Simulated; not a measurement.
# Ru_Al in Al2O3 (R-3c), charge +2, part 2 of 3

One charge state (+2) of a substitutional impurity in Al2O3 (R-3c), run in a cell of 80 host atoms with 1 Al taken out and 1 Ru put in.

Plane-wave PAW DFT, PBEsol; relaxation and single points of a defect supercell at fixed charge in a uniform background.

So far. Step 2 (Relaxing the atoms, PBEsol): After 60 cycles the residual stands at 0.014, against 0.014 at cycle 31 and a least value of 1.0e-5. The cap of 60 cycles in the input ended the loop.

## Step 3: Relaxing the atoms

Level of this step: plane-wave PAW DFT, PBEsol; relaxation of all atoms of a defect supercell at fixed charge in a uniform background; PAW set soft_1.

Each atom starts 0.05 Å or so off its site in a random direction: a symmetric start keeps its symmetry, and would miss off-centre moves and Jahn–Teller distortions. Forces are taken at one point at (¼, ¼, ¼). The cell holds 2 electrons fewer than the neutral one, with a uniform background that keeps it neutral on the whole. The electron count is odd, so at least one spin is unpaired; this run locks the moment at 1 μB.

The mend: a small smearing, so that levels that cross can share an electron.

qp2_M1.relax_smeared/input.yaml reads:

```yaml
crystal:
  lattice:
    - [4.77330533, 2.75586912, 8.67524507]
    - [-4.77330533, 2.75586912, 8.67524507]
    - [0.0, -5.51173823, 8.67524507]
  atoms:
    - { symbol: Al, position: [0.3239766, 0.3239766, 0.3239766] }
    - { symbol: Ru, position: [0.4260234, 0.4260234, 0.4260234], spin: 1.0 }
    - { symbol: Al, position: [0.0739766, 0.0739766, 0.0739766] }
    - { symbol: Al, position: [0.1760234, 0.1760234, 0.1760234] }
    - { symbol: O, position: [0.22208415, 0.02791585, 0.375] }
    - { symbol: O, position: [0.47208415, 0.125, 0.27791585] }
    - { symbol: O, position: [0.02791585, 0.375, 0.22208415] }
    - { symbol: O, position: [0.375, 0.22208415, 0.02791585] }
    - { symbol: O, position: [0.125, 0.27791585, 0.47208415] }
    - { symbol: O, position: [0.27791585, 0.47208415, 0.125] }
    - { symbol: Al, position: [0.3239766, 0.3239766, 0.8239766] }
    - { symbol: Al, position: [0.4260234, 0.4260234, 0.9260234] }
    - { symbol: Al, position: [0.0739766, 0.0739766, 0.5739766] }
    - { symbol: Al, position: [0.1760234, 0.1760234, 0.6760234] }
    - { symbol: O, position: [0.22208415, 0.02791585, 0.875] }
    - { symbol: O, position: [0.47208415, 0.125, 0.77791585] }
    - { symbol: O, position: [0.02791585, 0.375, 0.72208415] }
    - { symbol: O, position: [0.375, 0.22208415, 0.52791585] }
    - { symbol: O, position: [0.125, 0.27791585, 0.97208415] }
    - { symbol: O, position: [0.27791585, 0.47208415, 0.625] }
    - { symbol: Al, position: [0.3239766, 0.8239766, 0.3239766] }
    - { symbol: Al, position: [0.4260234, 0.9260234, 0.4260234] }
    - { symbol: Al, position: [0.0739766, 0.5739766, 0.0739766] }
    - { symbol: Al, position: [0.1760234, 0.6760234, 0.1760234] }
    - { symbol: O, position: [0.22208415, 0.52791585, 0.375] }
    - { symbol: O, position: [0.47208415, 0.625, 0.27791585] }
    - { symbol: O, position: [0.02791585, 0.875, 0.22208415] }
    - { symbol: O, position: [0.375, 0.72208415, 0.02791585] }
    - { symbol: O, position: [0.125, 0.77791585, 0.47208415] }
    - { symbol: O, position: [0.27791585, 0.97208415, 0.125] }
    - { symbol: Al, position: [0.3239766, 0.8239766, 0.8239766] }
    - { symbol: Al, position: [0.4260234, 0.9260234, 0.9260234] }
    - { symbol: Al, position: [0.0739766, 0.5739766, 0.5739766] }
    - { symbol: Al, position: [0.1760234, 0.6760234, 0.6760234] }
    - { symbol: O, position: [0.22208415, 0.52791585, 0.875] }
    - { symbol: O, position: [0.47208415, 0.625, 0.77791585] }
    - { symbol: O, position: [0.02791585, 0.875, 0.72208415] }
    - { symbol: O, position: [0.375, 0.72208415, 0.52791585] }
    - { symbol: O, position: [0.125, 0.77791585, 0.97208415] }
    - { symbol: O, position: [0.27791585, 0.97208415, 0.625] }
    - { symbol: Al, position: [0.8239766, 0.3239766, 0.3239766] }
    - { symbol: Al, position: [0.9260234, 0.4260234, 0.4260234] }
    - { symbol: Al, position: [0.5739766, 0.0739766, 0.0739766] }
    - { symbol: Al, position: [0.6760234, 0.1760234, 0.1760234] }
    - { symbol: O, position: [0.72208415, 0.02791585, 0.375] }
    - { symbol: O, position: [0.97208415, 0.125, 0.27791585] }
    - { symbol: O, position: [0.52791585, 0.375, 0.22208415] }
    - { symbol: O, position: [0.875, 0.22208415, 0.02791585] }
    - { symbol: O, position: [0.625, 0.27791585, 0.47208415] }
    - { symbol: O, position: [0.77791585, 0.47208415, 0.125] }
    - { symbol: Al, position: [0.8239766, 0.3239766, 0.8239766] }
    - { symbol: Al, position: [0.9260234, 0.4260234, 0.9260234] }
    - { symbol: Al, position: [0.5739766, 0.0739766, 0.5739766] }
    - { symbol: Al, position: [0.6760234, 0.1760234, 0.6760234] }
    - { symbol: O, position: [0.72208415, 0.02791585, 0.875] }
    - { symbol: O, position: [0.97208415, 0.125, 0.77791585] }
    - { symbol: O, position: [0.52791585, 0.375, 0.72208415] }
    - { symbol: O, position: [0.875, 0.22208415, 0.52791585] }
    - { symbol: O, position: [0.625, 0.27791585, 0.97208415] }
    - { symbol: O, position: [0.77791585, 0.47208415, 0.625] }
    - { symbol: Al, position: [0.8239766, 0.8239766, 0.3239766] }
    - { symbol: Al, position: [0.9260234, 0.9260234, 0.4260234] }
    - { symbol: Al, position: [0.5739766, 0.5739766, 0.0739766] }
    - { symbol: Al, position: [0.6760234, 0.6760234, 0.1760234] }
    - { symbol: O, position: [0.72208415, 0.52791585, 0.375] }
    - { symbol: O, position: [0.97208415, 0.625, 0.27791585] }
    - { symbol: O, position: [0.52791585, 0.875, 0.22208415] }
    - { symbol: O, position: [0.875, 0.72208415, 0.02791585] }
    - { symbol: O, position: [0.625, 0.77791585, 0.47208415] }
    - { symbol: O, position: [0.77791585, 0.97208415, 0.125] }
    - { symbol: Al, position: [0.8239766, 0.8239766, 0.8239766] }
    - { symbol: Al, position: [0.9260234, 0.9260234, 0.9260234] }
    - { symbol: Al, position: [0.5739766, 0.5739766, 0.5739766] }
    - { symbol: Al, position: [0.6760234, 0.6760234, 0.6760234] }
    - { symbol: O, position: [0.72208415, 0.52791585, 0.875] }
    - { symbol: O, position: [0.97208415, 0.625, 0.77791585] }
    - { symbol: O, position: [0.52791585, 0.875, 0.72208415] }
    - { symbol: O, position: [0.875, 0.72208415, 0.52791585] }
    - { symbol: O, position: [0.625, 0.77791585, 0.97208415] }
    - { symbol: O, position: [0.77791585, 0.97208415, 0.625] }
  host:
    repeats: [2, 2, 2]
    atoms:
      - { symbol: Al, position: [0.6479532, 0.6479532, 0.6479532] }
      - { symbol: Al, position: [0.8520468, 0.8520468, 0.8520468] }
      # ... 8 more atoms of the perfect host
total_charge: 2
basis:
  ecutwfc: 420
  xc_grid: 2
hamiltonian:
  xc: pbesol
  pseudopotentials: { kind: paw, paw: { folder: soft_1 }, xc_functional: pbe }
kpoints:
  mp_grid: { grid: [1, 1, 1], shift: [0.25, 0.25, 0.25] }
magnetization:
  spin_polarized: true
  initial_magnetization: 1
  spin_locking: { lock_magnetization: hard }
scf:
  occupations: { method: fermi_dirac, width: 0.01 }
  max_iter: 60
output:
  forces: true
  charged_corrections:
    epsilon: [3.29, 3.29, 3.26]
    static_epsilon: [9.66, 9.66, 11.75]
    defect_position: [0.426023, 0.426023, 0.426023]
relax:
  f_tol: 0.02
  max_steps: 80
  random_displacement: { amplitude: 0.05, seed: 9183 }
checkpoint:
  write: "../qp2_M1.relax_smeared.run"
  compress: false
  write_wavefunctions: true
  write_every: 100000
```

Launch:

```bash
$ dft run input.yaml --threads 4 --pin off --max-ram 15073MiB --backend cpu --events-out ev --progress --plain --runs-dir out
```

Numbers of over 12 decimals in the logs are rounded to 6 here.

What it wrote:

```text
[...]
Crystal: 80 atoms, lattice volume = 684.717 Å³
Basis set: ecut = 420 eV, 13355 PW (Γ), exchange–correlation on 144×144×144 points (8 copies of the dense FFT grid, shifted against one another)
Bands: 278, of which v1, the nominal top of the filled ones, is band 198 counted from 1 (197 counted from 0)
Symmetry: 1 space group operations
k-points: 1
[...]
Starting moments: Σ|m| = 1 μB on 1 of 80 sites
[...]
SCF iter   1: F=—  HF=-49160.541997 eV  |F-HF|=—  |Δ(HF+E_count)|=         —  Δρ=6.34e-2 (↑6.34e-2 ↓6.29e-2)  dr2=1.00e2  dr2_m=5.82e-1  M=1.000 μB ∫|m|=1.687 μB  β_m=0.30  ethr=3.10e-3  ⟨swp⟩=6.0  Hψ=2330  notcnv=0  defer=109
[...]
SCF iter  18: F=—  HF=-49131.742201 eV  |F-HF|=—  |Δ(HF+E_count)|=   8.97e-4  Δρ=2.65e-4 (↑2.10e-4 ↓2.65e-4)  dr2=3.43e-5  dr2_m=3.46e-4  M=1.000 μB ∫|m|=2.047 μB  ethr=6.73e-9  ⟨swp⟩=1.0  Hψ=1918  notcnv=0
[...]
iteration 18: the SCF's residuals had fallen too slowly under its mixing. It goes on by minimising its free energy, and can end on another state than longer mixing would; [...]
SCF iter  19: F=—  HF=-49131.742957 eV  |F-HF|=—  |Δ(HF+E_count)|=   7.55e-4  Δρ=1.44e-4 (↑1.44e-4 ↓7.08e-5)  dr2=1.97e-4  dr2_m=5.14e-5  M=1.000 μB ∫|m|=2.057 μB  ethr=6.73e-9  ⟨swp⟩=1.0  Hψ=2735  notcnv=0
[...]
SCF iter  24: F=-49131.743829 eV  HF=-49131.743831 eV  |F-HF|=1.15e-6  |Δ(HF+E_count)|=  7.28e-12  Δρ=9.17e-6 (↑9.17e-6 ↓2.44e-6)  dr2=1.29e-6  dr2_m=1.29e-7  M=1.000 μB ∫|m|=2.047 μB  ethr=3.27e-10  ⟨swp⟩=1.0  Hψ=1517  notcnv=0
SCF 1 converged in 24 iterations: F = -49131.743829 eV  dr2 = 1.29e-6
[...]
relax step   1: F+E_penalty+E_count = -49131.74382940 eV  Δ(F+E_penalty+E_count) = +0.000e0 eV  max|allowed force component| = 3.039e0 eV/Å  Δτ_max = 0.0000 Å  (24 SCF iters, dr2 threshold 1.00e-5 eV, accepted)
[... the SCF cycles and remarks between the steps are left out from here to the last step ...]
relax step   2: F+E_penalty+E_count = -49133.49242104 eV  Δ(F+E_penalty+E_count) = -1.749e0 eV  max|allowed force component| = 1.831e0 eV/Å  Δτ_max = 0.0605 Å  (16 SCF iters, dr2 threshold 1.00e-4 eV, accepted)
relax step   3: F+E_penalty+E_count = -49134.26038335 eV  Δ(F+E_penalty+E_count) = -7.680e-1 eV  max|allowed force component| = 1.965e0 eV/Å  Δτ_max = 0.2000 Å  (12 SCF iters, dr2 threshold 1.00e-4 eV, accepted)
relax step   4: F+E_penalty+E_count = -49134.56793697 eV  Δ(F+E_penalty+E_count) = -3.076e-1 eV  max|allowed force component| = 2.611e-1 eV/Å  Δτ_max = 0.0967 Å  (8 SCF iters, dr2 threshold 1.00e-4 eV, accepted)
relax step   5: F+E_penalty+E_count = -49134.58248536 eV  Δ(F+E_penalty+E_count) = -1.455e-2 eV  max|allowed force component| = 5.581e-2 eV/Å  Δτ_max = 0.0144 Å  (11 SCF iters, dr2 threshold 4.26e-6 eV, accepted)
relax step   6: F+E_penalty+E_count = -49134.58282399 eV  Δ(F+E_penalty+E_count) = -3.386e-4 eV  max|allowed force component| = 6.490e-2 eV/Å  Δτ_max = 0.0060 Å  (16 SCF iters, accepted)
relax step   7: F+E_penalty+E_count = -49134.58338051 eV  Δ(F+E_penalty+E_count) = -5.565e-4 eV  max|allowed force component| = 2.287e-2 eV/Å  Δτ_max = 0.0052 Å  (14 SCF iters, accepted)
SCF iter   1: F=—  HF=-49134.583003 eV  |F-HF|=—  |Δ(HF+E_count)|=         —  Δρ=1.02e-4 (↑1.02e-4 ↓9.07e-5)  dr2=1.26e-4  dr2_m=2.59e-5  M=1.000 μB ∫|m|=2.108 μB  β_m=0.65  ethr=5.23e-7  ⟨swp⟩=4.0  Hψ=1297  notcnv=0  defer=151
[...]
SCF iter  11: F=-49134.583479 eV  HF=-49134.583479 eV  |F-HF|=4.66e-9  |Δ(HF+E_count)|=   4.55e-9  Δρ=8.29e-7 (↑6.55e-7 ↓8.29e-7)  dr2=6.47e-9  dr2_m=1.85e-9  M=1.000 μB ∫|m|=2.108 μB  ethr=3.60e-12  ⟨swp⟩=1.0  Hψ=1515  notcnv=0
SCF 8 converged in 11 iterations: F = -49134.583479 eV  dr2 = 6.47e-9
relax step   8: F+E_penalty+E_count = -49134.58347880 eV  Δ(F+E_penalty+E_count) = -9.829e-5 eV  max|allowed force component| = 1.360e-2 eV/Å  Δτ_max = 0.0027 Å  (11 SCF iters, accepted)
NSCF: frozen V_eff on 1 k-points
the band table was solved once a step of the walk had ended and its energy, with any forces and stress, was formed, with the checks that follow a solve (2650 applications of the Hamiltonian). They found nothing against the state; [...]
SCF converged after 11 iterations
Stability checked in part: among states of this total moment the steps that led to this state did not find it unstable. No probe was made; neither looks for a lower state of another moment (fixed_total_moment; see scf.lower_state_search)
Magnetization: 1.0000 μB (198.0000 up, 197.0000 down)
Absolute magnetization: 2.2031 μB (∫|ρ↑−ρ↓|, with the PAW one-centre terms)
[...]
Per-site moments (μB) at R_I (Å): [(0.000241864, 0.748143), (0.482409, 0.784226), (3.155965062685841e-5, 0.767173), [... 77 left out ...]
Free energy (F): -49134.583479 eV
[...]
Internal energy: -49134.583479 eV  (E = F + TS)
E sigma→0 (E₀):  -49134.583479 eV
Fermi energy:    8.622705 (↑ 8.533266, ↓ 8.709974) eV
[...]
--- Forces (eV/Å), atoms counted from 1 ---
  atom   1  Al    -0.00035836    -0.00039909     0.00085188
  atom   2  Ru    -0.01359702    -0.00197543    -0.00389865
  [... 15 atoms left out ...]
  atom  18  O      0.00264162     0.00257579     0.00345331
  [... 1 atom left out ...]
  atom  20  O      0.00335781     0.00434609    -0.00168884
  [... 4 atoms left out ...]
  atom  25  O     -0.00112993     0.00447926     0.00461670
  atom  26  O     -0.00220688    -0.00316603    -0.00518630
  [... 20 atoms left out ...]
  atom  47  O     -0.00198581    -0.00178903    -0.00005691
  [... 1 atom left out ...]
  atom  49  O      0.01177073    -0.00323992     0.00315836
  [... 3 atoms left out ...]
  atom  53  Al     0.00242010    -0.00336124    -0.00188205
  [... 9 atoms left out ...]
  atom  63  Al    -0.00084153     0.00035158     0.00169287
  [... 17 atoms left out ...]
  max |Σ_I F_I| component: 8.69e-6 eV/Å
--- Charged-cell corrections in eV (Makov–Payne, q = +2.000 e, ε = [9.660, 9.660, 11.750]) ---
  F (periodic)     = -49134.583479  (uncorrected; the corrections below are reported, never added to it)
  E_corr1          = +0.915199  (monopole, q²α_M/2ε̄L, of the cell on which ε is isotropic)
  F Makov-Payne    = -49133.668280  (F + E_corr1; no measured alignment; for a localised charge, not one spread in a band: unchecked)
  no potential alignment in this run, which stands beside a crystal: run the host's input off dft write-host-input, and read the two finished runs by dft place-levels (neither reads a slab, a wire or a sheet, whose cell leaves a vacuum)
--- Band table (eV) ---
[...]
--- Relaxed structure (8 steps of the walk, 8 accepted, 0 SCFs on fresh bases) ---
  F+E_penalty+E_count = -49134.58347880 eV   max|allowed force component| = 1.360e-2 eV/Å
  atoms:
    - { symbol: Al, position: [0.318576, 0.318441, 0.318420] }
    - { symbol: Ru, position: [0.423162, 0.423236, 0.422737] }
    [... 15 atoms left out ...]
    - { symbol: O, position: [0.377681, 0.215301, 0.528163] }
    [... 1 atom left out ...]
    - { symbol: O, position: [0.279247, 0.468838, 0.627509] }
    [... 4 atoms left out ...]
    - { symbol: O, position: [0.215038, 0.528603, 0.377572] }
    - { symbol: O, position: [0.468932, 0.627421, 0.279316] }
    [... 20 atoms left out ...]
    - { symbol: O, position: [0.528784, 0.377698, 0.214756] }
    [... 1 atom left out ...]
    - { symbol: O, position: [0.627748, 0.279638, 0.467980] }
    [... 3 atoms left out ...]
    - { symbol: Al, position: [0.578307, 0.062629, 0.579883] }
    [... 9 atoms left out ...]
    - { symbol: Al, position: [0.580119, 0.578385, 0.062210] }
    [... 17 atoms left out ...]
```

Elapsed: 6.8 min, on 4 threads of Arm Neoverse V2, shared host; peak memory 2.7 GiB.

Step by step:

```
step  energy less that of the first step (eV)  largest force component (eV/Å)
   1                                   0.0000                          3.0393
   2                                  -1.7486                          1.8312
   3                                  -2.5166                          1.9647
   4                                  -2.8241                          0.2611
   5                                  -2.8387                          0.0558
   6                                  -2.8390                          0.0649
   7                                  -2.8396                          0.0229
   8                                  -2.8397                          0.0136
```

The atoms that moved most (Å, from the sites as typed, ahead of the random displacement, the mean shift of all atoms taken out):

```
atom      dx      dy      dz  length
 Al1   0.000  -0.001  -0.139   0.139
Al63   0.008   0.092  -0.007   0.093
Al33  -0.084  -0.039  -0.006   0.093
Al53   0.075  -0.054  -0.006   0.092
 Ru2  -0.001   0.001  -0.074   0.074
Al41   0.020   0.053   0.039   0.069
Al21  -0.055  -0.009   0.040   0.068
Al11   0.034  -0.043   0.037   0.066
```

The largest force component ends at 0.0136 eV/Å, within the tolerance of 0.02 eV/Å. The energy fell by 2.84 eV, counted from the randomly displaced start.

Neighbours of Ru2 at the end:

```
atom  distance (Å)
 O26         1.901
 O49         1.902
 O20         1.905
 O18         1.971
 O25         1.972
 O47         1.972
 Al1         2.721
Al63         2.878
Al33         2.879
Al53         2.879
```

(Continued in part 3 of 3.)

[Logs are printed without paths, hosts, clocks, repeated set-up lines and the standing remarks that a program may print on its own settings, such as how far it seeks lower states.]

[Hosts, paths, dates, database ids (printed as entryN), source tags and the programs' standing remarks are cut or masked in the printed files.]

[A defect's name tells the site on which it was built; relaxed atoms can leave that site.]

[For some hosts the program warned that the k-mesh of the response run may be too coarse for force constants and the static dielectric constant; such warnings are not shown here.]
